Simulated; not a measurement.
# H_i (bond centre, by O) in HfO2 (P2_1/c), charge −1

How does the lattice of HfO2 (P2_1/c) respond to H_i (bond centre, by O) at charge −1, and which states lie at the filling edge? The model is a cell of 24 host atoms with 1 H put in.

Program: an electronic-structure code. Level of theory: plane-wave PAW DFT, PBEsol; relaxation and single points of a defect supercell at fixed charge in a uniform background. Results are calculated unless marked as measured.

## (1) Set-up

The cell holds 25 atoms: 8 Hf, 16 O and 1 H. Its edges and angles: a = 7.389 Å, b = 6.692 Å, c = 7.265 Å, α = 63.8°, β = 65.4°, γ = 61.9°. It derives from HfO2 (space group P2_1/c). Nearest the centre at fractional (0.959, 0.197, 0.440): H25 at 0.00 Å, O14 at 1.07 Å, Hf5 at 1.07 Å, O9 at 2.16 Å, O11 at 2.19 Å, O18 at 2.28 Å, Hf8 at 2.65 Å, O19 at 2.71 Å. The cell carries charge −1.

Known beforehand: the electronic dielectric constant, principal values (4.69, 5.07, 5.10), and the static one, principal values (14.94, 18.84, 20.97), from a response run on this crystal (DFPT, PBEsol) at that run's own cell.

The cell's shortest repeat is 6.7 Å.

## (2) Relaxing the atoms, PBEsol

Each atom starts 0.03 Å or so off its site in a random direction. Forces are taken at one point at (¼, ¼, ¼). The cell holds 1 electron more than the neutral one, with a uniform background that keeps it neutral on the whole.

Contents of qm1.relax/input.yaml:

```yaml
crystal:
  lattice:
    - [-0.87817715, 5.17753054, 5.19733711]
    - [4.21788499, 0.0, 5.19568874]
    - [5.09606214, 5.17753054, -0.00164837]
  atoms:
    - { symbol: Hf, position: [0.44402726, 0.2641598, 0.01299482] }
    - { symbol: Hf, position: [0.94402726, 0.7641598, 0.51299482] }
    - { symbol: Hf, position: [0.01299482, 0.77881812, 0.94402726] }
    - { symbol: Hf, position: [0.51299482, 0.27881812, 0.44402726] }
    - { symbol: Hf, position: [0.05597274, 0.2358402, 0.48700518] }
    - { symbol: Hf, position: [0.55597274, 0.7358402, 0.98700518] }
    - { symbol: Hf, position: [0.48700518, 0.72118188, 0.55597274] }
    - { symbol: Hf, position: [0.98700518, 0.22118188, 0.05597274] }
    - { symbol: O, position: [0.13734335, 0.84267849, 0.60445325] }
    - { symbol: O, position: [0.63734335, 0.34267849, 0.10445325] }
    - { symbol: O, position: [0.10445325, 0.41552491, 0.13734335] }
    - { symbol: O, position: [0.60445325, 0.91552491, 0.63734335] }
    - { symbol: O, position: [0.36265665, 0.65732151, 0.89554675] }
    - { symbol: O, position: [0.86265665, 0.15732151, 0.39554675] }
    - { symbol: O, position: [0.39554675, 0.08447509, 0.36265665] }
    - { symbol: O, position: [0.89554675, 0.58447509, 0.86265665] }
    - { symbol: O, position: [0.30347664, 0.03730579, 0.03398928] }
    - { symbol: O, position: [0.80347664, 0.53730579, 0.53398928] }
    - { symbol: O, position: [0.03398928, 0.12522829, 0.80347664] }
    - { symbol: O, position: [0.53398928, 0.62522829, 0.30347664] }
    - { symbol: O, position: [0.19652336, 0.46269421, 0.46601072] }
    - { symbol: O, position: [0.69652336, 0.96269421, 0.96601072] }
    - { symbol: O, position: [0.46601072, 0.37477171, 0.69652336] }
    - { symbol: O, position: [0.96601072, 0.87477171, 0.19652336] }
  supercell: [1, 1, 1]
  defects:
    - { interstitial: { symbol: H, position: [0.959264, 0.197493, 0.44044] } }
total_charge: -1
basis:
  ecutwfc: 420
  xc_grid: 2
hamiltonian:
  xc: pbesol
  pseudopotentials: { kind: paw, paw: { folder: soft_1 }, xc_functional: pbe }
kpoints:
  mp_grid: { grid: [1, 1, 1], shift: [0.25, 0.25, 0.25] }
scf:
  occupations: { method: fixed }
  max_iter: 100
output:
  forces: true
  charged_corrections:
    epsilon: [[5.04, 0.0, 0.14], [0.0, 5.07, 0.0], [0.14, 0.0, 4.75]]
    static_epsilon: [[20.65, 0.0, 1.35], [0.0, 18.84, 0.0], [1.35, 0.0, 15.26]]
relax:
  f_tol: 0.03
  max_steps: 80
  random_displacement: { amplitude: 0.03, seed: 8300 }
checkpoint:
  write: "../qm1.relax.run"
  compress: false
  write_wavefunctions: true
  write_every: 100000
```

The run is started by

```console
> dft run input.yaml --threads 4 --pin off --max-ram 15073MiB --backend cpu --events-out ev --progress --plain --runs-dir out
```

Numbers of over 12 decimals in the logs are rounded to 6 here.

Output:

```text
[... repeated set-up lines and file paths are left out, and long positions are rounded to six places ...]
Engine: dft, aarch64-unknown-linux-gnu
Pseudopotentials: kind: paw
Pseudopotential: Hf, paw, valence charge 26, recommended cutoff 420 eV (normal), soft_1/Hf.paw
Pseudopotential: O, paw, valence charge 6, recommended cutoff 420 eV (normal), soft_1/O.paw
Pseudopotential: H, paw, valence charge 1, recommended cutoff 420 eV (normal), soft_1/H.paw
Functional definition: PBEsol
  exchange = pbesol_x
  correlation = pbesol_c
Crystal: 25 atoms, lattice volume = 274.249 Å³
Basis set: ecut = 420 eV, 5373 PW (Γ), exchange–correlation on 100×90×100 points (8 copies of the dense FFT grid, shifted against one another)
Bands: 184, of which v1, the nominal top of the filled ones, is band 153 counted from 1 (152 counted from 0)
Symmetry: 1 space group operations
k-points: 1
Non-local potential: Hf, projectors of the file, l = 0: 3, l = 1: 2, l = 2: 2, l = 3: 3
Non-local potential: O, projectors of the file, l = 0: 2, l = 1: 2, l = 2: 1
Non-local potential: H, projectors of the file, l = 0: 2, l = 1: 1
PAW form: soft (Blöchl's): semilocal exchange-correlation on the pseudo side does not see the compensation charge
PAW frozen core: Hf, regenerated for the run's functional, and the local potential with it (the file was generated under x = pbe(κ = 0.804, μ = 0.219515), c = pbe(β = 0.066725))
PAW frozen core: O, regenerated for the run's functional, and the local potential with it (the file was generated under x = pbe(κ = 0.804, μ = 0.219515), c = pbe(β = 0.066725))
PAW one-centre angular grid: Hf, 590 points (default); XC on 64 Gauss nodes
PAW one-centre angular grid: O, 110 points (default); XC on 64 Gauss nodes
PAW one-centre angular grid: H, 110 points (default); XC on 64 Gauss nodes
Initial density: superposition of atomic densities (chi_scale 0.1, normalization cell, long waves kept (reshape's long-wave potential 0.02 eV rms))
Initial wavefunctions: pseudopotential atomic-orbital guess
Functional: x = pbesol(κ = 0.804, μ = 0.123457), c = pbesol(β = 0.046)
SCF iter   1: F=—  HF=-133797.965537 eV  |F-HF|=—  |Δ(HF+E_count)|=         —  Δρ=1.00e-1  dr2=2.60e1  ethr=3.10e-3  ⟨swp⟩=4.0  Hψ=638  notcnv=0  defer=28
preconditioner: auto → Resta (q_TF=auto, 2.779 Å⁻¹)  ε∞=5.1  [insulator: Δε(μ)=0.549 eV  Ē_g=18.783 eV  n_scr=100 (ndim 8)  ℏωp=38.2 eV  f_vac=0.006  ε∞_Penn≈5.1]
SCF iter   2: F=—  HF=-133793.118577 eV  |F-HF|=—  |Δ(HF+E_count)|=    4.85e0  Δρ=4.14e-2  dr2=4.37e0  ethr=3.10e-3  ⟨swp⟩=3.0  Hψ=358  notcnv=0  defer=27
SCF iter   3: F=—  HF=-133792.191519 eV  |F-HF|=—  |Δ(HF+E_count)|=   9.27e-1  Δρ=2.62e-2  dr2=2.07e0  ethr=1.43e-3  ⟨swp⟩=2.0  Hψ=311  notcnv=0  defer=29
SCF iter   4: F=—  HF=-133791.942007 eV  |F-HF|=—  |Δ(HF+E_count)|=   2.50e-1  Δρ=1.94e-2  dr2=1.88e0  ethr=6.77e-4  ⟨swp⟩=4.0  Hψ=311  notcnv=0  defer=29
SCF iter   5: F=—  HF=-133791.786785 eV  |F-HF|=—  |Δ(HF+E_count)|=   1.55e-1  Δρ=6.15e-3  dr2=1.17e-1  ethr=6.14e-4  ⟨swp⟩=2.0  Hψ=206  notcnv=0  defer=29
SCF iter   6: F=—  HF=-133791.787755 eV  |F-HF|=—  |Δ(HF+E_count)|=   9.69e-4  Δρ=3.27e-3  dr2=4.10e-2  ethr=3.84e-5  ⟨swp⟩=2.0  Hψ=281  notcnv=0  defer=29
SCF iter   7: F=—  HF=-133791.790859 eV  |F-HF|=—  |Δ(HF+E_count)|=   3.10e-3  Δρ=1.52e-3  dr2=8.15e-3  ethr=1.34e-5  ⟨swp⟩=2.0  Hψ=311  notcnv=0  defer=29
SCF iter   8: F=—  HF=-133791.788930 eV  |F-HF|=—  |Δ(HF+E_count)|=   1.93e-3  Δρ=5.02e-4  dr2=8.78e-4  ethr=2.67e-6  ⟨swp⟩=2.0  Hψ=339  notcnv=0  defer=29
SCF iter   9: F=—  HF=-133791.789690 eV  |F-HF|=—  |Δ(HF+E_count)|=   7.60e-4  Δρ=3.97e-4  dr2=4.76e-4  ethr=2.87e-7  ⟨swp⟩=2.0  Hψ=312  notcnv=0  defer=29
SCF iter  10: F=—  HF=-133791.789630 eV  |F-HF|=—  |Δ(HF+E_count)|=   5.99e-5  Δρ=1.65e-4  dr2=7.65e-5  ethr=1.56e-7  ⟨swp⟩=2.0  Hψ=306  notcnv=0  defer=29
SCF iter  11: F=-133791.789617 eV  HF=-133791.789617 eV  |F-HF|=8.04e-7  |Δ(HF+E_count)|=   1.33e-5  Δρ=4.67e-5  dr2=6.90e-6  ethr=7.35e-9  ⟨swp⟩=6.0  Hψ=789  notcnv=0
SCF 1 converged in 11 iterations: F = -133791.789617 eV  dr2 = 6.90e-6
  greatest PAW one-centre occupation: 0.999 electrons in one spin orbital (limit 2), on the Hf atom at site 7 (counted from 0), in its partial waves of l = 3
relax step   1: F+E_penalty+E_count = -133791.78961743 eV  Δ(F+E_penalty+E_count) = +0.000e0 eV  max|allowed force component| = 3.056e1 eV/Å  Δτ_max = 0.0000 Å  (11 SCF iters, dr2 threshold 2.25e-5 eV, accepted)
[... the SCF cycles and remarks between the steps are left out from here to the last step ...]
relax step   2: F+E_penalty+E_count = -133799.91053153 eV  Δ(F+E_penalty+E_count) = -8.121e0 eV  max|allowed force component| = 1.043e1 eV/Å  Δτ_max = 0.1780 Å  (8 SCF iters, dr2 threshold 1.00e-4 eV, accepted)
relax step   3: F+E_penalty+E_count = -133802.62274209 eV  Δ(F+E_penalty+E_count) = -2.712e0 eV  max|allowed force component| = 3.511e0 eV/Å  Δτ_max = 0.1946 Å  (7 SCF iters, dr2 threshold 1.00e-4 eV, accepted)
relax step   4: F+E_penalty+E_count = -133803.37922467 eV  Δ(F+E_penalty+E_count) = -7.565e-1 eV  max|allowed force component| = 7.901e-1 eV/Å  Δτ_max = 0.1950 Å  (7 SCF iters, dr2 threshold 1.00e-4 eV, accepted)
relax step   5: F+E_penalty+E_count = -133803.60397468 eV  Δ(F+E_penalty+E_count) = -2.248e-1 eV  max|allowed force component| = 6.347e-1 eV/Å  Δτ_max = 0.2000 Å  (6 SCF iters, dr2 threshold 3.90e-5 eV, accepted)
relax step   6: F+E_penalty+E_count = -133803.73417129 eV  Δ(F+E_penalty+E_count) = -1.302e-1 eV  max|allowed force component| = 3.085e-1 eV/Å  Δτ_max = 0.1951 Å  (6 SCF iters, dr2 threshold 2.52e-5 eV, accepted)
relax step   7: F+E_penalty+E_count = -133803.77447378 eV  Δ(F+E_penalty+E_count) = -4.030e-2 eV  max|allowed force component| = 4.909e-1 eV/Å  Δτ_max = 0.1925 Å  (6 SCF iters, dr2 threshold 2.25e-5 eV, accepted)
relax step   8: F+E_penalty+E_count = -133803.86116808 eV  Δ(F+E_penalty+E_count) = -8.669e-2 eV  max|allowed force component| = 7.624e-1 eV/Å  Δτ_max = 0.1469 Å  (7 SCF iters, dr2 threshold 5.69e-5 eV, accepted)
relax step   9: F+E_penalty+E_count = -133804.09251248 eV  Δ(F+E_penalty+E_count) = -2.313e-1 eV  max|allowed force component| = 9.373e-1 eV/Å  Δτ_max = 0.1953 Å  (7 SCF iters, dr2 threshold 1.00e-4 eV, accepted)
relax step  10: F+E_penalty+E_count = -133804.42619295 eV  Δ(F+E_penalty+E_count) = -3.337e-1 eV  max|allowed force component| = 9.535e-1 eV/Å  Δτ_max = 0.1950 Å  (7 SCF iters, dr2 threshold 1.00e-4 eV, accepted)
relax step  11: F+E_penalty+E_count = -133804.77738444 eV  Δ(F+E_penalty+E_count) = -3.512e-1 eV  max|allowed force component| = 1.231e0 eV/Å  Δτ_max = 0.1949 Å  (6 SCF iters, dr2 threshold 1.00e-4 eV, accepted)
relax step  12: F+E_penalty+E_count = -133805.32971437 eV  Δ(F+E_penalty+E_count) = -5.523e-1 eV  max|allowed force component| = 1.353e0 eV/Å  Δτ_max = 0.1954 Å  (7 SCF iters, dr2 threshold 1.00e-4 eV, accepted)
relax step  13: F+E_penalty+E_count = -133805.85156341 eV  Δ(F+E_penalty+E_count) = -5.218e-1 eV  max|allowed force component| = 1.218e0 eV/Å  Δτ_max = 0.1980 Å  (7 SCF iters, dr2 threshold 1.00e-4 eV, accepted)
relax step  14: F+E_penalty+E_count = -133806.15993016 eV  Δ(F+E_penalty+E_count) = -3.084e-1 eV  max|allowed force component| = 1.706e0 eV/Å  Δτ_max = 0.1914 Å  (7 SCF iters, dr2 threshold 1.00e-4 eV, accepted)
relax step  15: F+E_penalty+E_count = -133806.65216555 eV  Δ(F+E_penalty+E_count) = -4.922e-1 eV  max|allowed force component| = 1.596e0 eV/Å  Δτ_max = 0.2000 Å  (7 SCF iters, dr2 threshold 1.00e-4 eV, accepted)
relax step  16: F+E_penalty+E_count = -133806.84479217 eV  Δ(F+E_penalty+E_count) = -1.926e-1 eV  max|allowed force component| = 9.727e-1 eV/Å  Δτ_max = 0.2000 Å  (7 SCF iters, dr2 threshold 1.00e-4 eV, accepted)
relax step  17: F+E_penalty+E_count = -133806.96124312 eV  Δ(F+E_penalty+E_count) = -1.165e-1 eV  max|allowed force component| = 2.701e-1 eV/Å  Δτ_max = 0.1948 Å  (6 SCF iters, dr2 threshold 1.00e-4 eV, accepted)
relax step  18: F+E_penalty+E_count = -133806.91963510 eV  Δ(F+E_penalty+E_count) = +4.161e-2 eV  max|allowed force component| = 4.280e-1 eV/Å  Δτ_max = 0.0839 Å  (7 SCF iters, dr2 threshold 5.62e-6 eV, rejected (line search))
relax step  19: F+E_penalty+E_count = -133806.98220237 eV  Δ(F+E_penalty+E_count) = -2.096e-2 eV  max|allowed force component| = 4.553e-2 eV/Å  Δτ_max = 0.0419 Å  (9 SCF iters, accepted)
SCF iter   1: F=—  HF=-133806.983466 eV  |F-HF|=—  |Δ(HF+E_count)|=         —  Δρ=9.11e-4  dr2=1.08e-3  ethr=4.41e-6  ⟨swp⟩=5.0  Hψ=400  notcnv=0  defer=29
SCF iter   2: F=—  HF=-133806.983265 eV  |F-HF|=—  |Δ(HF+E_count)|=   2.01e-4  Δρ=4.71e-4  dr2=2.59e-4  ethr=3.52e-7  ⟨swp⟩=2.0  Hψ=205  notcnv=0  defer=29
SCF iter   3: F=—  HF=-133806.983202 eV  |F-HF|=—  |Δ(HF+E_count)|=   6.30e-5  Δρ=1.19e-4  dr2=2.27e-5  ethr=8.46e-8  ⟨swp⟩=2.0  Hψ=306  notcnv=0  defer=28
SCF iter   4: F=—  HF=-133806.983192 eV  |F-HF|=—  |Δ(HF+E_count)|=   9.81e-6  Δρ=4.46e-5  dr2=4.15e-6  ethr=7.42e-9  ⟨swp⟩=2.0  Hψ=281  notcnv=0  defer=24
SCF iter   5: F=—  HF=-133806.983192 eV  |F-HF|=—  |Δ(HF+E_count)|=   6.03e-7  Δρ=1.41e-5  dr2=4.99e-7  ethr=1.36e-9  ⟨swp⟩=2.0  Hψ=273  notcnv=0  defer=24
SCF iter   6: F=-133806.983192 eV  HF=-133806.983192 eV  |F-HF|=6.25e-8  |Δ(HF+E_count)|=   3.07e-8  Δρ=5.36e-6  dr2=7.48e-8  ethr=3.27e-11  ⟨swp⟩=6.0  Hψ=777  notcnv=0
SCF 20 converged in 6 iterations: F = -133806.983192 eV  dr2 = 7.48e-8
relax step  20: F+E_penalty+E_count = -133806.98319154 eV  Δ(F+E_penalty+E_count) = -9.892e-4 eV  max|allowed force component| = 1.548e-2 eV/Å  Δτ_max = 0.0067 Å  (6 SCF iters, accepted)
NSCF: frozen V_eff on 1 k-points
the band table was solved once a step of the walk had ended and its energy, with any forces and stress, was formed, with the checks that follow a solve (835 applications of the Hamiltonian). They found nothing against the state; [...]
SCF converged after 6 iterations
Free energy (F): -133806.983192 eV
Harris-Foulkes:  -133806.983192 eV  (|F-HF|=6.25e-8)
Internal energy: -133806.983192 eV  (E = F + TS)
E sigma→0 (E₀):  -133806.983192 eV
Fermi energy:    14.078510 eV
--- Per-component energies (eV) ---
  E_band       = -271.546507
  E_kinetic    = 5980.637602
  E_local      = -58713.535954  (includes V_loc(G=0)·N_el)
  E_nonlocal   = 1414.200661
  E_hartree    = 27899.844878
  E_xc         = -3268.127780
  E_vxc        = -3515.668150  (∫ρ·V_xc dr)
  E_paw        = -63151.212303  (= ΣΔE_a)
  E_vpaw       = -1236.868323  (= ΣTr[D̂ρ^β])
  E_aug_tail   = 0.012012  (compensation charges beyond the density's cutoff)
  E_ewald      = -43979.375364
  E_core_change = 10.573056  (= ΣΔE_core)
  E_smearing   = -0.000000  (= −TS)
  E_closure    = -0.000000  (closes the sum)
  E_deformation_potential = -22.518073  (in the stress; not in F)
  Σ components = -133806.983192   (vs F -133806.983192, Δ=0.00e0)
--- Forces (eV/Å), atoms counted from 1 ---
  atom   1  Hf     0.01548109     0.00513702    -0.00834523
  atom   2  Hf    -0.00445404    -0.00811885    -0.00105289
  atom   3  Hf    -0.00907143     0.00466710    -0.00424576
  atom   4  Hf    -0.01172214    -0.00165820    -0.00927874
  atom   5  Hf    -0.00577100    -0.00390538     0.00841634
  atom   6  Hf    -0.00255880    -0.00254752     0.00625244
  atom   7  Hf     0.00533326    -0.00611681     0.00374794
  atom   8  Hf     0.01210610    -0.00119900     0.00853661
  atom   9  O      0.00289452     0.00147804     0.00593328
  atom  10  O      0.00052035     0.00305488     0.00424689
  atom  11  O     -0.00249297    -0.00631363     0.00469259
  atom  12  O      0.00298241     0.00003384     0.00115744
  atom  13  O     -0.00184770     0.00149874    -0.00683801
  atom  14  O     -0.00186189    -0.00624106    -0.00848151
  atom  15  O     -0.00407803    -0.00258770    -0.00082385
  atom  16  O      0.00564035     0.00412437    -0.00233509
  atom  17  O      0.00361936    -0.00032533    -0.00261494
  atom  18  O     -0.00120401    -0.00178790    -0.00739877
  atom  19  O      0.00413070     0.00477479    -0.00007677
  atom  20  O     -0.00173241     0.00101568     0.00164715
  atom  21  O     -0.00285129     0.00528367     0.00289034
  atom  22  O     -0.00097797     0.00193489     0.00051052
  atom  23  O      0.00104421     0.00494044     0.00683072
  atom  24  O     -0.00292547     0.00092642     0.00077696
  atom  25  H     -0.00010572     0.00193965    -0.00413730
  max |Σ_I F_I| component: 9.75e-5 eV/Å
--- Charged-cell corrections in eV (Makov–Payne, q = -1.000 e, ε = [[20.650, 0.000, 1.350], [0.000, 18.840, 0.000], [1.350, 0.000, 15.260]]) ---
  F (periodic)     = -133806.983192  (uncorrected; the corrections below are reported, never added to it)
  E_corr1          = +0.176242  (monopole, q²α_M/2ε̄L, of the cell on which ε is isotropic)
  F Makov-Payne    = -133806.806949  (F + E_corr1; no measured alignment; for a localised charge, not one spread in a band: unchecked)
  no potential alignment in this run, which stands beside a crystal: run the host's input off dft write-host-input, and read the two finished runs by dft place-levels (neither reads a slab, a wire or a sheet, whose cell leaves a vacuum)
--- Band table (eV) ---
  k-point 0: bands = ["-47.2936", "-47.2767", "-47.2335", "-47.2204", [... 176 left out ...] "21.3142", "21.4570", "21.6413", "21.8481"]
--- Relaxed structure (20 steps of the walk, 19 accepted, 0 SCFs on fresh bases) ---
  F+E_penalty+E_count = -133806.98319154 eV   max|allowed force component| = 1.548e-2 eV/Å
  atoms:
    - { symbol: Hf, position: [0.438859, 0.275988, 0.007504] }
    - { symbol: Hf, position: [0.951166, 0.774775, 0.493692] }
    - { symbol: Hf, position: [0.002604, 0.815033, 0.912451] }
    - { symbol: Hf, position: [0.511372, 0.283458, 0.435784] }
    - { symbol: Hf, position: [0.050577, 0.233281, 0.480663] }
    - { symbol: Hf, position: [0.556046, 0.740011, 0.983443] }
    - { symbol: Hf, position: [0.493536, 0.729351, 0.543842] }
    - { symbol: Hf, position: [0.995334, 0.234624, 0.036805] }
    - { symbol: O, position: [0.167444, 0.822321, 0.579129] }
    - { symbol: O, position: [0.639384, 0.350653, 0.090996] }
    - { symbol: O, position: [0.104974, 0.429770, 0.117686] }
    - { symbol: O, position: [0.611944, 0.923577, 0.625417] }
    - { symbol: O, position: [0.371021, 0.664939, 0.879405] }
    - { symbol: O, position: [0.873312, 0.162778, 0.364517] }
    - { symbol: O, position: [0.395620, 0.090981, 0.356349] }
    - { symbol: O, position: [0.892959, 0.600906, 0.846416] }
    - { symbol: O, position: [0.301189, 0.031465, 0.046301] }
    - { symbol: O, position: [0.806202, 0.533420, 0.536849] }
    - { symbol: O, position: [0.088941, 0.120624, 0.781824] }
    - { symbol: O, position: [0.555228, 0.612711, 0.297549] }
    - { symbol: O, position: [0.202044, 0.479851, 0.436607] }
    - { symbol: O, position: [0.679111, 0.956803, 1.000439] }
    - { symbol: O, position: [0.461995, 0.371053, 0.692743] }
    - { symbol: O, position: [0.959391, 0.888067, 0.177837] }
    - { symbol: H, position: [0.853785, 0.079996, 0.694172] }
```

Elapsed: 40 s, on 4 threads of Arm Neoverse V2, shared host; peak memory 0.71 GiB.

(Continued in part 2 of 2.)

[Logs are printed without paths, hosts, clocks, repeated set-up lines and the standing remarks that a program may print on its own settings, such as how far it seeks lower states.]

[Hosts, paths, dates, database ids (printed as entryN), source tags and the programs' standing remarks are cut or masked in the printed files.]

[A defect's name tells the site on which it was built; relaxed atoms can leave that site.]

[For some hosts the program warned that the k-mesh of the response run may be too coarse for force constants and the static dielectric constant; such warnings are not shown here.]
